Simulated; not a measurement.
# Angle-resolved view of the (110) face of CsCl-type CsI (12-atom slab), part 2 of 2

How far below the vacuum do the levels of the (110) face of CsCl-type CsI (12-atom slab) lie, and where along the normal do they sit? Spin–orbit coupling is left out of the bands unless a step names it.

DFT, PBE, plane-wave PAW, default files, scalar-relativistic (the session's first sound run).

So far, gap on the k-mesh (eV): step 2 (the crystal that the slab is cut from) 3.89.

## 4. Layer-resolved bands, DOS and potential (continued)

Regions along c: top from 21.7 to 27.4 Å, middle from 13.4 to 16.8 Å.

States with weight above 0.08 nearest the zero at Y of the zone, within the window kept, -1.7 to 7.0 eV (levels that the program groups as degenerate share a row):

| E (eV) | weight, total | weight, top | weight, middle |
| --- | --- | --- | --- |
| -1.66 | 2.00 | 0.09 | 0.60 |
| -1.43 | 2.00 | 0.26 | 0.10 |
| -1.18 | 2.00 | 0.49 | 0.40 |
| -0.69 | 2.00 | 0.33 | 0.38 |
| -0.57 | 2.00 | 0.42 | 0.32 |
| -0.50 | 2.00 | 0.41 | 0.30 |
| -0.45 | 2.00 | 0.01 | 0.10 |
| -0.38 | 2.00 | 0.01 | 1.00 |
| -0.10 | 2.00 | 0.98 | 0.01 |
| 4.32 | 2.00 | 0.87 | 0.02 |

States with weight above 0.08 nearest the zero at S of the zone, within the window kept, -1.7 to 7.0 eV (levels that the program groups as degenerate share a row):

```csv
E (eV),"weight, total","weight, top","weight, middle"
-1.30,2.00,0.02,0.33
-1.17,2.00,0.04,0.72
-1.07,2.00,0.08,0.52
-1.05,2.00,0.08,0.42
-0.93,2.00,0.94,0.05
-0.80,2.00,0.30,0.21
-0.58,2.00,0.60,0.40
-0.44,2.00,0.59,0.20
-0.29,2.00,0.35,0.36
4.15,2.00,0.16,0.50
```

The largest force component on a free atom is 0.020 eV/Å, so the atoms are at rest for these settings too.

## 5. With LDA

This step: DFT, LDA, plane-wave PAW, default files, scalar-relativistic.

The run is repeated with LDA on the same cell, to see how much the levels hang on the functional.

Input file input.yaml:

```yaml
crystal:
  lattice:
    - [4.5667, 0.0, 0.0]
    - [0.0, 6.4582890753, 0.0]
    - [0.0, 0.0, 30.1457226882]
  atoms:
    - { symbol: Cs, position: [1.0, 0.0, 0.7727358509] }
    - { symbol: I, position: [0.5, 0.5, 0.7753648218] }
    - { symbol: Cs, position: [1.0, 0.5, 0.6657304588] }
    - { symbol: I, position: [0.5, 0.0, 0.6644615884] }
    - { symbol: Cs, position: [1.0, 0.0, 0.553558917] }
    - { symbol: I, position: [0.5, 0.5, 0.553558917] }
    - { symbol: Cs, position: [1.0, 0.5, 0.446441083] }
    - { symbol: I, position: [0.5, 0.0, 0.446441083] }
    - { symbol: Cs, position: [1.0, 0.0, 0.3342695412] }
    - { symbol: I, position: [0.5, 0.5, 0.3355384116] }
    - { symbol: Cs, position: [1.0, 0.5, 0.2272641491] }
    - { symbol: I, position: [0.5, 0.0, 0.2246351782] }
kpoints:
  mp_grid: { grid: [6, 4, 1] }
scf:
  occupations: { method: fermi_dirac, width: 0.02 }
  n_extra_bands: 30
hamiltonian:
  xc: lda
  pseudopotentials: { kind: paw }
output:
  forces: true
  write_potential: true
  volumetric_format: []
  eigenstates:
    kpoints:
      - [0.5, 0.0, 0.0]
      - [0.45, 0.0, 0.0]
      - [0.4, 0.0, 0.0]
      - [0.35, 0.0, 0.0]
      - [0.3, 0.0, 0.0]
      - [0.25, 0.0, 0.0]
      # [... 28 more points ...]
      - [0.5, 0.125, 0.0]
      - [0.5, 0.0625, 0.0]
    e_range: [-8.0, 6.0]
    unfold:
      supercell_matrix: [[1, 0, 0], [0, 1, 0], [0, 0, 1]]
      layers:
        axis: 3
        edges: [0.094227, 0.280766, 0.443868, 0.556132, 0.719233, 0.908052]
```

On the command line:

```sh
dft run input.yaml --threads 4 --pin off --max-ram 14336MiB --backend cpu --events-out ev --progress --plain --runs-dir out
```

Elapsed: 1.7 min, on 4 threads of Arm Neoverse V1, shared host; peak memory 3 GiB; 6.8 min of CPU time.

Numbers from this step:

- free energy: -77182.3131 eV
- Fermi energy: 2.304 eV
- gap on the k-mesh: 3.177 eV
- ionisation potential, upper face: 5.134 eV
- upper vacuum level less the lowest empty level (Kohn–Sham affinity): 1.957 eV
- ionisation potential, lower face: 5.134 eV

A(k,E), total over k along the path and E. Zero: valence-band maximum.

Ten even steps from '0' (0.0 eV⁻¹) to '9' (16.7 eV⁻¹), each cell a mean:
```
5677744444443456667677543321111257875
5556677655555533455544689876667898655
6777864421111234555556765566766555666
5444356554445445566777766555555555555
0001233565555665533222123344443321000
0000001223333321000000000001110000000
0000000001111000000000000000000000000
0000000000000000000000000000000000000
0000000000000000000000000000000000000
0000000000000000000000000000000000000
0000000000000000000000000000000000000
0000000012222222221110000000000000000
4445568998888888888899876666655555544
6678998665555544333334579999999887666
5542100000000112333332210000111223455
0000000000000000000000000000000000000
0000000000000000000000000000000000000
0000000000000000000000000000000000000
0000000000000000000000000000000000000
0000000000000000000000000000000000000
0000000000000000000000000000000000000
0000000000000000000000000000000000000
```
Columns: k along the path (Å⁻¹) from 0 to 2.35 (not evenly spaced); rows upwards: E (eV) from -6.10 to 6.93.

Peaks of A(k,E) at the labelled points: for each region the eleven nearest the zero at most, each over 6 % of that point's highest, and the highest may be left out; weight and spread sum the levels within three half widths or 0.3 eV, so near peaks share levels. Peaks of the spectral function, the first 40 of 132 rows:

```csv
point,weight on,E (eV),A (1/eV),weight near the peak,rms spread of levels (eV)
X,total,-1.44,18.99,9,0.152
X,total,-1.26,15.67,9,0.128
X,total,-0.76,10.12,5,0.139
X,total,-0.5,9.735,6,0.16
X,total,-0.38,10.37,4,0.087
X,total,5,16.34,6,0.085
X,total,5.52,15.72,7,0.168
X,total,5.84,13.66,6,0.147
X,total,6.42,10.69,5,0.131
X,total,6.6,10.81,5,0.154
X,total,6.92,12.4,7,0.185
X,top,-1.24,4.425,1.448,0.08
X,top,-0.86,2.072,1.096,0.183
X,top,-0.74,2.049,0.869,0.124
X,top,-0.36,2.777,0.794,0.069
X,top,5,4.624,1.463,0.064
X,top,5.52,2.672,1.378,0.18
X,top,5.82,2.736,1.29,0.167
X,top,6.28,1.182,0.473,0.166
X,top,6.42,1.306,0.701,0.141
X,top,6.6,1.749,0.692,0.147
X,top,6.94,1.95,1.364,0.123
X,middle,-1.74,1.539,1.377,0.112
X,middle,-1.46,5.417,1.759,0.118
X,middle,-1.14,1.706,0.825,0.2
X,middle,-0.8,1.662,0.721,0.127
X,middle,-0.52,2.506,1.005,0.125
X,middle,4.88,1.537,0.631,0.106
X,middle,4.98,1.381,0.631,0.106
X,middle,5.52,2.786,1.144,0.147
X,middle,5.96,1.694,0.573,0.078
X,middle,6.4,2.479,0.979,0.114
X,middle,6.92,1.409,0.601,0.18
Γ,total,-1.08,12,7,0.153
Γ,total,-0.8,11.85,7,0.182
Γ,total,-0.58,13.64,10,0.177
Γ,total,-0.36,20.67,9,0.118
Γ,total,0,9.829,4,0.136
Γ,total,3.18,5.049,2,0.092
Γ,total,3.36,5.31,2,0.092
```

From the valence-band maximum. Table of planar mean, electrostatic potential by z:

```csv
z (Å),"planar mean, electrostatic potential (eV)"
0,5.13
1,5.13
2,5.13
3,5.13
4,5.11
5,4.84
6,0.407
7,-2.27
8,3.35
9,2.82
10,-2.22
11,1.31
12,4.28
13,-1.83
14,-1.49
15,4.24
16,-0.594
17,-2.11
18,3.95
19,2.58
20,-2.19
21,1.67
22,3.89
23,-2.20
24,-0.782
25,4.69
26,5.10
27,5.13
28,5.13
29,5.13
30,5.13
```

Levels are drawn here with a half width of 0.08 eV, so heights of A(k,E) don't compare between steps with other widths.

Side by side:

```csv
quantity,this run,base run,difference
"ionisation potential, upper face (eV)",5.1337,4.911,0.223
upper vacuum level less the lowest empty level (Kohn–Sham affinity) (eV),1.9566,1.4987,0.458
gap on the k-mesh (eV),3.1771,3.4123,-0.235
```

One result that differs is the upper vacuum level less the lowest empty level (Kohn–Sham affinity), 1.96 eV against 1.50 eV.

## 6. Maps in the surface zone

This step: DFT, PBE, plane-wave PAW, default files, scalar-relativistic.

Analysers record intensity over the zone at fixed energy, so the same weights are taken on a square grid of wave vectors.

Edit input.yaml of step 5 so:

```diff
@@ -24,3 +24,3 @@
 hamiltonian:
-  xc: lda
+  xc: pbe
   pseudopotentials: { kind: paw }
@@ -32,12 +32,12 @@
     kpoints:
-      - [0.5, 0.0, 0.0]
-      - [0.45, 0.0, 0.0]
-      - [0.4, 0.0, 0.0]
-      - [0.35, 0.0, 0.0]
-      - [0.3, 0.0, 0.0]
-      - [0.25, 0.0, 0.0]
-      # [... 28 more points ...]
-      - [0.5, 0.125, 0.0]
-      - [0.5, 0.0625, 0.0]
-    e_range: [-8.0, 6.0]
+      - [0.3800286, 0.1232281, 0.0]
+      - [0.4316929, 0.1232281, 0.0]
+      - [0.4833572, 0.1232281, 0.0]
+      - [-0.4649785, 0.1232281, 0.0]
+      - [-0.4133143, 0.1232281, 0.0]
+      - [-0.36165, 0.1232281, 0.0]
+      # [... 161 more points ...]
+      - [-0.0516643, 0.0, 0.0]
+      - [0.0, 0.0, 0.0]
+    e_range: [-3.0, 1.5]
     unfold:
```

The job ended after 5.9 min (4 threads; peak memory 7.6 GiB; 23 min of CPU time).

This step gave:

```yaml
free_energy: -79120.1059 eV
fermi_energy: 2.685 eV
gap_on_the_k_mesh: 3.412 eV
ionisation_potential_upper_face: 4.911 eV
upper_vacuum_level_less_the_lowest_empty_level_kohn_sham_affinity: 1.499 eV
ionisation_potential_lower_face: 4.911 eV
```

A(k, E = -0.30 eV), top over kx and ky. Zero: valence-band maximum; centre [0, 0, 0]; axes [1, 0, 0], [0, 1, 0].

Ten even steps from '0' (0.67 eV⁻¹) to '9' (6.68 eV⁻¹):
```
0111000009100019000001110
0111100019000009100011110
1122110019100019100112211
2222210019100019100122222
2222221019100019101222222
3333321008100018001233333
2333321009100019001233332
2222211019100019101122222
1222110019100019100112221
0111100019000009100011110
0111000009000009000001110
0111000008100018000001110
0111100007100017000011110
0111000008100018000001110
0111000009000009000001110
0111100019000009100011110
1222110019100019100112221
2222211019100019101122222
2333321009100019001233332
3333321008100018001233333
2222221019100019101222222
2222210019100019100122222
1122110019100019100112211
0111100019000009100011110
0111000009100019000001110
```
Columns: kx (Å⁻¹) from -0.853 to 0.853; rows upwards: ky (Å⁻¹) from -0.853 to 0.853.

A(k, E = -0.80 eV), top over kx and ky. Zero: valence-band maximum; centre [0, 0, 0]; axes [1, 0, 0], [0, 1, 0].

Ten even steps from '_' (0.67 eV⁻¹) to '@' (6.70 eV⁻¹):
```
..______....==--::::..______..::::--==....______..
..______....==------..........------==....______..
::..__....----::------::::::------::----....__..::
--......::====::::::..........::::::====::......--
++--::::--##==::::....______....::::==##--::::--++
##==----==@@--....______________....--@@==----==##
**------==%%--..::..__________..::..--%%==------**
==::::::::++==::::::..........::::::==++::::::::==
::........--==::--::::::::::::::--::==--........::
....____..::------==::......::==------::..____....
..________..++--::--..______..--::--++..________..
............==--::::..........::::--==............
----::::--==++--..::--======--::..--++==--::::----
............==--::::..........::::--==............
..________..++--::--..______..--::--++..________..
....____..::------==::......::==------::..____....
::........--==::--::::::::::::::--::==--........::
==::::::::++==::::::..........::::::==++::::::::==
**------==%%--..::..__________..::..--%%==------**
##==----==@@--....______________....--@@==----==##
++--::::--##==::::....______....::::==##--::::--++
--......::====::::::..........::::::====::......--
::..__....----::------::::::------::----....__..::
..______....==------..........------==....______..
..______....==--::::..______..::::--==....______..
```
Columns: kx (Å⁻¹) from -0.853 to 0.853; rows upwards: ky (Å⁻¹) from -0.853 to 0.853.

Levels are drawn here with a half width of 0.05 eV, so heights of A(k,E) don't compare between steps with other widths.

In the map at -0.30 eV the intensity peaks 0.81 Å⁻¹ from the map's centre (the map runs past the first zone), and 27 % of the points pass 30 % of that peak; the grid step of 0.07 Å⁻¹ is coarse against sharp contours.

## 7. Results

| Property | Result |
| --- | --- |
| ionisation potential | 4.91 eV |
| electron affinity (Kohn–Sham) | 1.50 eV |

What this shows: The valence top of the (110) face of CsCl-type CsI (12-atom slab) lies 4.91 eV below the vacuum and the lowest empty level 1.50 eV. Only the strongest levels a point were stored, too few to count surface states. At 21.2 eV the valence spectrum has its highest listed peaks within 9.15 eV at 0.6 eV (I 5p) and 7.6 eV (Cs 5p). At 1486.7 eV the valence spectrum has its highest listed peaks within 13 eV at 0.7 eV (I 5p), 7.6 eV (Cs 5p) and 10.6 eV (I 5s). The shell named is the one with most of the intensity, cross sections included, not always the one with most states there. With LDA, the ionisation potential moves from 4.91 to 5.13 eV. Spin–orbit coupling is left out, which matters for the heavy atoms here. The affinity uses the Kohn–Sham gap, which is too small, so the true affinity is lower and the true ionisation potential usually higher.

[Logs are printed without paths, hosts, clocks, repeated set-up lines and the standing remarks that a program may print on its own settings, such as how far it seeks lower states.]

[Hosts, paths, dates, database ids (printed as entryN), source tags and the programs' standing remarks are cut or masked in the printed files.]

[Maps of the electrostatic potential energy from the program leave out the sawtooth potential of an applied field or a dipole correction, so their vacuum need not be flat; work functions include it.]
